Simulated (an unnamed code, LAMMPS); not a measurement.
# A ladder of settings on amorphous Si (128 atoms)

Aim: see how far forces, energy and pressure of amorphous Si (128 atoms) move when the settings change, and what each change costs. A setting counts as converged where the r.m.s. difference of forces stays under 1 % of the r.m.s. force.

Method: Kohn-Sham DFT, PBE, PAW (set soft_2), plane waves, in the unnamed code.

Measured values to set the calculation against. Si-Si coordination number quoted from the high-resolution X-ray diffraction study of Laaziri et al (as quoted in “Relationship between diffraction peak, network topology, and amorphous-forming ability in silicon and silica”, 2021, PMC8590056): number of Si about Si 3.9.

Report form: the programs' logs are mostly left out.

**1. Starting point**

The cell holds 128 atoms: 128 Si. Cell: a = 13.705 Å, b = 13.705 Å, c = 13.705 Å, α = 90.0°, β = 90.0°, γ = 90.0°. 128 atoms (128 Si) placed at random at 2.32 g/cm³, melted at 2500 K for 10 ps at fixed volume with the EDIP (Justo, Bazant, Kaxiras, Bulatov and Yip, Phys. Rev. B 58, 2539 (1998)). Quenched from 2500 K to 500 K at 50 K/ps and fixed volume, held 5 ps.

Before any run, some limits are plain. The quench rate of 50 K/ps is many orders above laboratory rates, so the cell is likely richer in defects and strain than a real sample. The starting topology of bonds comes from the classical model, and needn't be the one that DFT or experiment would give. Only the Γ point is sampled in the main run, in a cell whose shortest periodic width is 14 Å.

**2. How the cell was made**

A classical potential supplies the starting structure, since it reaches far longer times than DFT.

This step: classical MD, EDIP (Justo, Bazant, Kaxiras, Bulatov and Yip, Phys. Rev. B 58, 2539 (1998)) (LAMMPS 22 Jul 2025 - Update 4).

Contents of in.lmp:

```
# melt-quench of Si128
units metal
atom_style atomic
boundary p p p
region box block 0 13.7050 0 13.7050 0 13.7050
create_box 1 box
mass 1 28.0850   # Si
create_atoms 1 random 128 12701 NULL overlap 1.96 maxtry 2000
pair_style edip
pair_coeff * * Si.edip Si
neigh_modify delay 0 every 1 check yes
thermo_style custom step time temp pe press density
thermo_modify norm yes
timestep 0.001
thermo 100
min_style cg
minimize 1e-4 1e-4 200 2000
reset_timestep 0
velocity all create 2500 12702 mom yes dist gaussian
fix lim all nve/limit 0.05
fix lan all langevin 2500 2500 0.1 12703 zero yes
thermo 500
run 1000 post no
unfix lim
unfix lan
thermo 1666
fix md all nvt temp 2500 2500 0.1
run 10000 post no
unfix md
thermo 4000
fix md all nvt temp 2500 500 0.1
run 40000 post no
unfix md
thermo 2500
fix md all nvt temp 500 500 0.1
run 5000 post no
unfix md
write_dump all custom glass.dump id type xs ys zs modify sort id
```

Command:

```console
> lmp -in in.lmp -log none -nocite
```

**3. Plane-wave single point**

The first run fixes the reference, at a cutoff of 420 eV.

Contents of input.yaml:

```yaml
crystal:
  lattice:
    - [13.705, 0.0, 0.0]
    - [0.0, 13.705, 0.0]
    - [0.0, 0.0, 13.705]
  atoms:
    - { symbol: Si, position: [0.64363, 0.03679, 0.83087] }
    - { symbol: Si, position: [0.31126, 0.33351, 0.90219] }
    - { symbol: Si, position: [0.92082, 0.73445, 0.53995] }
    - { symbol: Si, position: [0.69073, 0.57561, 0.53919] }
    - { symbol: Si, position: [0.94696, 0.63746, 0.85501] }
    - { symbol: Si, position: [0.22014, 0.76904, 0.75426] }
    - { symbol: Si, position: [0.37674, 0.80314, 0.54075] }
    - { symbol: Si, position: [0.74041, 0.49779, 0.97593] }
    - { symbol: Si, position: [0.5579, 0.81417, 0.68582] }
    - { symbol: Si, position: [0.33808, 0.98058, 0.31366] }
    - { symbol: Si, position: [0.25082, 0.17469, 0.96185] }
    - { symbol: Si, position: [0.73913, 0.80028, 0.70597] }
    - { symbol: Si, position: [0.98513, 0.80323, 0.38473] }
    - { symbol: Si, position: [0.93301, 0.29331, 0.50762] }
    - { symbol: Si, position: [0.77762, 0.37925, 0.26876] }
    - { symbol: Si, position: [0.23629, 0.3954, 0.62278] }
    - { symbol: Si, position: [0.57409, 0.83904, 0.96857] }
    - { symbol: Si, position: [0.73765, 0.47945, 0.40223] }
    - { symbol: Si, position: [0.01178, 0.51827, 0.11474] }
    - { symbol: Si, position: [0.48006, 0.85916, 0.11033] }
    - { symbol: Si, position: [0.48624, 0.78495, 0.835] }
    - { symbol: Si, position: [0.91492, 0.38388, 0.78502] }
    - { symbol: Si, position: [0.71416, 0.51193, 0.70015] }
    - { symbol: Si, position: [0.8587, 0.00064, 0.52385] }
    - { symbol: Si, position: [0.1102, 0.29105, 0.09745] }
    - { symbol: Si, position: [0.28295, 0.35808, 0.45729] }
    - { symbol: Si, position: [0.13439, 0.15862, 0.68884] }
    - { symbol: Si, position: [0.28041, 0.23067, 0.63944] }
    - { symbol: Si, position: [0.97476, 0.57324, 0.57171] }
    - { symbol: Si, position: [0.33442, 0.13104, 0.41001] }
    - { symbol: Si, position: [0.07794, 0.64653, 0.19873] }
    - { symbol: Si, position: [0.27384, 0.90468, 0.64465] }
    [... 90 atom lines left out ...]
    - { symbol: Si, position: [0.06872, 0.18691, 0.52148] }
    - { symbol: Si, position: [0.84039, 0.23733, 0.36714] }
    - { symbol: Si, position: [0.53389, 0.00815, 0.9623] }
    - { symbol: Si, position: [0.38453, 0.16703, 0.07306] }
    - { symbol: Si, position: [0.67066, 0.55878, 0.25397] }
    - { symbol: Si, position: [0.22056, 0.57022, 0.26668] }
kpoints:
  mp_grid: { grid: [1, 1, 1] }
hamiltonian:
  xc: pbe
scf:
  occupations: { method: gaussian, width: 0.025 }
output:
  forces: true
  stress: true
  populations: true
  dos:
    method: { smearing: { sigma: 0.1 } }
    de: 0.1
    projected: { site_lists: { Si: [Si] } }
  eigenvalues: true
  write_density: true
  write_potential: true
  volumetric_format: npy
```

Command:

```console
> dft run input.yaml --threads 4 --pin off --max-ram 8192MiB --backend cpu --events-out ev --progress --plain --runs-dir out
```

Wall time 48 s (4 threads of Arm Neoverse V1, shared host); peak memory 2.8 GiB; 3.1 min of CPU time.

The run gave:

| Quantity | Value |
| --- | --- |
| free energy | -81332.7971 eV |
| free energy per atom | -635.4125 eV/atom |
| SCF cycles | 9 |
| pressure | -0.3222 GPa |
| r.m.s. force component | 0.5391 eV/Å |
| longest force | 1.697 eV/Å |
| Fermi energy | 6.457 eV |
| levels partly filled by over 2 per cent | 2 |
| spilling of the projection | 0.0132 |

The r.m.s. force component of 0.54 eV/Å and the pressure of -0.32 GPa set the scale for the differences below.

**4. Support functions medium**

The cell is solved in localised support functions.

This step: Kohn-Sham DFT, PBE, PAW (set soft_2), localised support functions (medium) (unnamed code).

input.yaml, the sections that differ from step 3:

```yaml
scf:
  occupations: { method: gaussian, width: 0.025 }
  eigensolver: { kind: { support_functions: { accuracy: medium } } }
  max_iter: 150
output:
  forces: true
  stress: true
  populations: true
  dos:
    method: { smearing: { sigma: 0.15 } }
    de: 0.1
    projected: { site_lists: { Si: [Si] } }
  eigenvalues: true
# crystal, kpoints, hamiltonian: as in step 3
```

Wall time 91 s (4 threads); peak memory 2.4 GiB.

The program notes that the band table was not solved further than the SCF left it and it switched symmetry off.

Keys that differ from the reference: support_functions.accuracy = "medium" and scf.max_iter = 150.

Forces differ from the reference by 0.42 meV/Å r.m.s., 0.078 % of their size, well within a tolerance of 1 %; the energy by -0.34 meV/atom. It took 91 s and 11 cycles; the reference's time can't be set against it, since the two runs asked for unlike analyses.

**5. Own harder PAW set (460 eV)**

Another set of potentials is tried, to see how much of the result hangs on them. Both sets freeze the same number of core electrons. Besides, the cutoff goes from 420 to 460 eV.

This step: Kohn-Sham DFT, PBE, PAW (dft set), plane waves (unnamed code).

input.yaml, the sections that differ from step 4:

```yaml
hamiltonian:
  xc: pbe
  pseudopotentials: { kind: paw, source: dft }
scf:
  occupations: { method: gaussian, width: 0.025 }
output:
  forces: true
  stress: true
  populations: true
  dos:
    method: { smearing: { sigma: 0.1 } }
    de: 0.1
    projected: { site_lists: { Si: [Si] } }
  eigenvalues: true
# crystal, kpoints: as in step 4
```

Wall time 66 s (4 threads); peak memory 3.1 GiB; 4.3 min of CPU time.

Keys that differ from the reference: hamiltonian.pseudopotentials.kind = "paw" and hamiltonian.pseudopotentials.source = "dft".

Forces differ from the reference by 1.1 meV/Å r.m.s., 0.20 % of their size.

**6. Cutoff 500 eV**

The basis is enlarged, to see how much basis error the reference still holds. It goes from 420 to 500 eV.

This step: Kohn-Sham DFT, PBE, PAW (set soft_2), plane waves (unnamed code).

input.yaml, the sections that differ from step 5:

```yaml
hamiltonian:
  xc: pbe
output:
  forces: true
  stress: true
  populations: true
  dos:
    method: { smearing: { sigma: 0.15 } }
    de: 0.1
    projected: { site_lists: { Si: [Si] } }
  eigenvalues: true
basis:
  ecutwfc: "500 eV"
# crystal, kpoints, scf: as in step 5
```

It took 56 s on 4 threads; peak memory 3.4 GiB.

Forces differ from the reference by 0.066 meV/Å r.m.s., 0.012 % of their size, well within a tolerance of 1 %; the energy by -0.15 meV/atom.

**7. Cutoff 600 eV**

A higher cutoff tests whether the basis of the reference is converged. It goes from 420 to 600 eV.

Changes to input.yaml since step 6:

```diff
@@ -18,3 +18,3 @@
   dos:
-    method: { smearing: { sigma: 0.15 } }
+    method: { smearing: { sigma: 0.08 } }
     de: 0.1
@@ -23,2 +23,2 @@
 basis:
-  ecutwfc: "500 eV"
+  ecutwfc: "600 eV"
```

Wall time 74 s (4 threads); peak memory 4.6 GiB; 4.9 min of CPU time.

Forces differ from the reference by 0.067 meV/Å r.m.s., 0.012 % of their size, well within a tolerance of 1 %; the energy by -0.21 meV/atom. It took 74 s and 9 cycles; the reference's time can't be set against it, since the two runs asked for unlike analyses.

**8. Functional BLYP**

BLYP pairs Becke exchange with LYP correlation, a common choice for molecules and liquids; it tends to underbind solids.

This step: Kohn-Sham DFT, BLYP, PAW (set soft_2), plane waves (unnamed code).

input.yaml, the sections that differ from step 7:

```yaml
hamiltonian:
  xc: blyp
output:
  forces: true
  stress: true
  populations: intrinsic
  dos:
    method: { smearing: { sigma: 0.15 } }
    de: 0.1
    projected: { site_lists: { Si: [Si] } }
  eigenvalues: true
# crystal, kpoints, scf: as in step 7
# basis: removed
```

It took 44 s on 4 threads; peak memory 2.8 GiB; 2.8 min of CPU time.

Forces differ from the reference by 93 meV/Å r.m.s., 17 % of their size; the pressure by +3.9 GPa.

**9. K-mesh 2×2×2**

A denser mesh tests the sampling of the Brillouin zone.

This step: Kohn-Sham DFT, PBE, PAW (set soft_2), plane waves (unnamed code).

Changes to input.yaml since step 8:

```diff
@@ -8,5 +8,5 @@
 kpoints:
-  mp_grid: { grid: [1, 1, 1] }
+  mp_grid: { grid: [2, 2, 2] }
 hamiltonian:
-  xc: blyp
+  xc: pbe
 scf:
@@ -16,3 +16,3 @@
   stress: true
-  populations: intrinsic
+  populations: true
   dos:
```

Elapsed: 11 min, on 4 threads; peak memory 7.3 GiB; 44 min of CPU time.

The program notes that it cut back its work space to fit the memory limit.

Forces differ from the reference by 98 meV/Å r.m.s., 18 % of their size, far over a tolerance of 1 %; the energy by -2.7 meV/atom and the pressure by +0.059 GPa. It took 11 min and 10 cycles; the reference's time can't be set against it, since the two runs asked for unlike analyses. This is the tighter run, so the reference isn't converged in this setting (nor is this run shown to be).

**10. Dispersion D4**

Semilocal functionals miss long-range dispersion, so a term for it is added. Such a term doesn't depend on the density, so the levels stay.

This step: Kohn-Sham DFT, PBE+D4, PAW (set soft_2), plane waves (unnamed code).

Changes to input.yaml since step 9:

```diff
@@ -8,5 +8,6 @@
 kpoints:
-  mp_grid: { grid: [2, 2, 2] }
+  mp_grid: { grid: [1, 1, 1] }
 hamiltonian:
   xc: pbe
+  dispersion: d4
 scf:
```

Elapsed: 44 s, on 4 threads; peak memory 2.8 GiB.

The program notes that the dispersion model switches parameters near this geometry.

Forces differ from the reference by 39 meV/Å r.m.s., 7.2 % of their size; the pressure by -2.3 GPa. The program warns that the dispersion model switches parameters near this geometry, so part of the change in forces and pressure may be an artefact.

**11. Spin polarised**

Spin is switched on, but no starting moments are typed.

This step: Kohn-Sham DFT, PBE, PAW (set soft_2), plane waves (unnamed code).

input.yaml, the sections that differ from step 10:

```yaml
hamiltonian:
  xc: pbe
scf:
  occupations: { method: gaussian, width: 0.025 }
  lower_state_search: "off"
output:
  forces: true
  stress: true
  populations: intrinsic
  dos:
    method: { smearing: { sigma: 0.08 } }
    de: 0.1
    projected: { site_lists: { Si: [Si] } }
  eigenvalues: true
magnetization:
  spin_polarized: true
# crystal, kpoints: as in step 10
```

Elapsed: 80 s, on 4 threads; peak memory 4.6 GiB; 5.2 min of CPU time.

The program notes that spin was on with no starting moments.

Keys that differ from the reference: magnetization.spin_polarized = true and scf.lower_state_search = "off".

Forces differ from the reference by 0.007 meV/Å r.m.s., 0.0012 % of their size. It took 80 s and 21 cycles; the reference's time can't be set against it, since the two runs asked for unlike analyses. The run ended on the unpolarised solution; from a start without moments that doesn't show that none is preferred.

The run gave:

```yaml
free_energy: -81332.7971 eV
free_energy_per_atom: -635.4125 eV/atom
scf_cycles: 21
pressure: -0.3222 GPa
r_m_s_force_component: 0.5391 eV/Å
longest_force: 1.697 eV/Å
fermi_energy: 6.457 eV
levels_partly_filled_by_over_2_per_cent: 4
```

Length of the force by element and coordination:

| element | coordination | atoms | mean length of the force (eV/Å) | spread | least | most |
| --- | --- | --- | --- | --- | --- | --- |
| Si | all | 128 | 0.871 | 0.338 | 0.278 | 1.70 |
| Si | 3 | 1 | 1.15 | 0 | 1.15 | 1.15 |
| Si | 4 | 100 | 0.888 | 0.343 | 0.281 | 1.70 |
| Si | 5 | 27 | 0.797 | 0.309 | 0.278 | 1.53 |

Intrinsic-atomic-orbital charges by element and coordination:

| element | coordination | atoms | mean charge (e) | spread | least | most |
| --- | --- | --- | --- | --- | --- | --- |
| Si | all | 128 | 0 | 0.0313 | -0.126 | 0.0631 |
| Si | 3 | 1 | -0.02 | 0 | -0.02 | -0.02 |
| Si | 4 | 100 | 0.0043 | 0.0302 | -0.126 | 0.0631 |
| Si | 5 | 27 | -0.0153 | 0.0307 | -0.0731 | 0.0605 |

Density of states as counts of states in windows of 1 eV (from the Fermi level), total and the larger projections:

| from (eV) | to (eV) | total up | total down | Si p | Si s |
| --- | --- | --- | --- | --- | --- |
| -14 | -13 | 0.0 | 0.0 | 0.0 | 0.0 |
| -13 | -12 | 3.8 | 3.8 | 1.6 | 6.0 |
| -12 | -11 | 12.3 | 12.3 | 7.2 | 17.2 |
| -11 | -10 | 12.0 | 12.0 | 8.1 | 15.8 |
| -10 | -9 | 21.5 | 21.5 | 15.5 | 27.4 |
| -9 | -8 | 17.9 | 17.9 | 14.4 | 21.1 |
| -8 | -7 | 13.0 | 13.0 | 12.1 | 13.7 |
| -7 | -6 | 19.7 | 19.7 | 20.6 | 18.4 |
| -6 | -5 | 19.8 | 19.8 | 25.7 | 13.5 |
| -5 | -4 | 22.6 | 22.6 | 37.4 | 7.3 |
| -4 | -3 | 33.1 | 33.1 | 58.6 | 6.9 |
| -3 | -2 | 33.0 | 33.0 | 59.3 | 5.7 |
| -2 | -1 | 26.6 | 26.6 | 46.9 | 4.9 |
| -1 | 0 | 21.7 | 21.7 | 35.4 | 6.3 |
| 0 | 1 | 24.1 | 24.1 | 34.5 | 9.9 |
| 1 | 2 | 31.2 | 31.2 | 41.2 | 13.1 |
| 2 | 3 | 37.3 | 37.3 | 48.4 | 12.3 |

The curve was stored every 0.100 eV, coarse against its broadening of 0.08 eV, so these counts are rough.

The levels nearest the highest filled one (over half full), pooled over k-points and spins:

| level less the highest filled one (eV) | occupation |
| --- | --- |
| -0.0789 | 1 |
| -0.0789 | 1 |
| -0.0454 | 1 |
| -0.0454 | 1 |
| 0 | 0.961 |
| 0 | 0.961 |
| 0.0634 | 0.034 |
| 0.0634 | 0.034 |
| 0.077 | 0.005 |
| 0.077 | 0.005 |
| 0.110 | 0 |
| 0.110 | 0 |

**12. Changed: scf.occupations.method = "cold" and scf.occupations.width = 0.15**

Changed here: scf.occupations.method = "cold" and scf.occupations.width = 0.15.

input.yaml, the sections that differ from step 11:

```yaml
scf:
  occupations: { method: cold, width: 0.15 }
output:
  forces: true
  stress: true
  populations: true
  dos:
    method: { smearing: { sigma: 0.15 } }
    de: 0.1
    projected: { site_lists: { Si: [Si] } }
  eigenvalues: true
# crystal, kpoints, hamiltonian: as in step 11
# magnetization: removed
```

Run time: 45 s. Hardware: 4 threads; peak memory 2.8 GiB; 2.9 min of CPU time.

Forces differ from the reference by 29 meV/Å r.m.s., 5.4 % of their size, far over a tolerance of 1 %; the pressure by -0.024 GPa.

**13. All settings compared**

Differences are against the plane-wave reference (Kohn-Sham DFT, PBE, PAW (set soft_2), plane waves), whose r.m.s. force component is 0.539 eV/Å. Energies are set beside the reference only for runs with its functional, potentials and electron count. The program adds a Pulay correction for the finite basis to its stress, so pressure follows the cutoff otherwise than in a code without one. Times are for 4 threads of Arm Neoverse V1, shared host. The reference's time includes grids, which some other runs skip.

| run | Δ force, r.m.s. (meV/Å) | share of r.m.s. force (%) | Δ energy (meV/atom) | Δ pressure (GPa) | cycles | time | host memory (GiB) |
| --- | --- | --- | --- | --- | --- | --- | --- |
| reference | - | - | - | - | 9 | 48 s | 2.8 |
| support functions medium | 0.418 | 0.0776 | -0.344 | 0.0154 | 11 | 91 s | 2.4 |
| own harder PAW set (460 eV) | 1.07 | 0.198 | - | 0.0122 | 18 | 66 s | 3.1 |
| cutoff 500 eV | 0.066 | 0.0122 | -0.153 | -5.0e-4 | 9 | 56 s | 3.4 |
| cutoff 600 eV | 0.067 | 0.0124 | -0.210 | -0.0012 | 9 | 74 s | 4.6 |
| functional BLYP | 93.2 | 17.3 | - | 3.89 | 9 | 44 s | 2.8 |
| k-mesh 2×2×2 | 97.6 | 18.1 | -2.73 | 0.0591 | 10 | 11 min | 7.3 |
| dispersion D4 ‡ | 38.8 | 7.20 | - | -2.25 | 9 | 44 s | 2.8 |
| spin polarised § | 0.007 | 0.0012 | 0 | 0 | 21 | 80 s | 4.6 |
| scf.occupations.method = "cold" and scf.occupations.width = 0.15 | 29.1 | 5.40 | 0.0246 | -0.0235 | 10 | 45 s | 2.8 |

‡ The program warns that the dispersion model switches parameters near this geometry, so part of these differences may be an artefact. § No starting moments were typed, so this run doesn't test for magnetism.

(Part 1 of 2 ends here.)

[Logs are printed without paths, hosts, clocks, repeated set-up lines and the standing remarks that a program may print on its own settings, such as how far it seeks lower states.]

[Hosts, paths, dates, database ids (printed as entryN), source tags and the programs' standing remarks are cut or masked in the printed files.]
